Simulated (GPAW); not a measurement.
An input for GPAW 26.7.0 (SrHfN2 (R-3m)):

```python
import json
import numpy as np
from gpaw.mpi import world
from gpaw import GPAW
from gpaw.spinorbit import soc_eigenstates

path = [[0.000000, 0.000000, 0.000000],
    [0.062500, 0.062500, 0.062500],
    [0.125000, 0.125000, 0.125000],
    [0.187500, 0.187500, 0.187500],
    [0.250000, 0.250000, 0.250000],
    [0.312500, 0.312500, 0.312500],
    [0.375000, 0.375000, 0.375000],
    [0.437500, 0.437500, 0.437500],
    [0.500000, 0.500000, 0.500000],
    [0.539436, 0.460564, 0.500000],
    [0.578871, 0.421129, 0.500000],
    [0.618307, 0.381693, 0.500000],
    [0.657742, 0.342258, 0.500000],
    [0.697178, 0.302822, 0.500000],
    [0.736613, 0.263387, 0.500000],
    [0.776049, 0.223951, 0.500000],
    [0.815484, 0.184516, 0.500000],
    [0.500000, -0.184516, 0.184516],
    [0.500000, -0.161451, 0.161451],
    [0.500000, -0.138387, 0.138387],
    [0.500000, -0.115322, 0.115322],
    [0.500000, -0.092258, 0.092258],
    [0.500000, -0.069193, 0.069193],
    [0.500000, -0.046129, 0.046129],
    [0.500000, -0.023064, 0.023064],
    [0.500000, 0.000000, 0.000000],
    [0.437500, 0.000000, 0.000000],
    [0.375000, 0.000000, 0.000000],
    [0.312500, 0.000000, 0.000000],
    [0.250000, 0.000000, 0.000000],
    [0.187500, 0.000000, 0.000000],
    [0.125000, 0.000000, 0.000000],
    [0.062500, 0.000000, 0.000000],
    [0.000000, 0.000000, 0.000000],
    [0.042782, -0.042782, 0.000000],
    [0.085564, -0.085564, 0.000000],
    [0.128347, -0.128347, 0.000000],
    [0.171129, -0.171129, 0.000000],
    [0.213911, -0.213911, 0.000000],
    [0.256693, -0.256693, 0.000000],
    [0.299476, -0.299476, 0.000000],
    [0.342258, -0.342258, 0.000000],
    [0.657742, 0.000000, 0.342258],
    [0.638024, 0.000000, 0.361976],
    [0.618307, 0.000000, 0.381693],
    [0.598589, 0.000000, 0.401411],
    [0.578871, 0.000000, 0.421129],
    [0.559153, 0.000000, 0.440847],
    [0.539436, 0.000000, 0.460564],
    [0.519718, 0.000000, 0.480282],
    [0.500000, 0.000000, 0.500000],
    [0.437500, 0.000000, 0.437500],
    [0.375000, 0.000000, 0.375000],
    [0.312500, 0.000000, 0.312500],
    [0.250000, 0.000000, 0.250000],
    [0.187500, 0.000000, 0.187500],
    [0.125000, 0.000000, 0.125000],
    [0.062500, 0.000000, 0.062500],
    [0.000000, 0.000000, 0.000000]]
calc = GPAW('gs.gpw').fixed_density(kpts=path,
    symmetry='off',
    nbands=26,
    convergence={'bands': 22},
    txt='bands.txt')
res = {}
kpts = calc.get_ibz_k_points()
res['kpts'] = kpts
res['eigenvalues'] = [calc.get_eigenvalues(kpt=k) for k in range(len(kpts))]
res['n_electrons'] = calc.get_number_of_electrons()
res['soc'] = soc_eigenstates(calc).eigenvalues()

if world.rank == 0:
    with open('result.json', 'w') as f:
        json.dump(res, f, default=lambda x: x.tolist())
```

```sh
mpirun -n 4 gpaw python run.py
```

Q: How long will it take on 4 MPI ranks of Arm Neoverse V2, shared host, and how much memory?

It took 32 s; on shared hardware allow 16 s to 65 s. Peak host memory was 1.1 GiB.

[Paths, hosts, dates, memory and timing lines, banners, echoed tables and standing remarks are left out of the program output.]

[Logs are printed without paths, hosts, clocks, repeated set-up lines and the standing remarks that a program may print on its own settings, such as how far it seeks lower states.]

[Runs of the session that timed out or met a known fault of the program may be left out.]

[Hosts, paths, dates, database ids (printed as entryN), source tags and the programs' standing remarks are cut or masked in the printed files.]
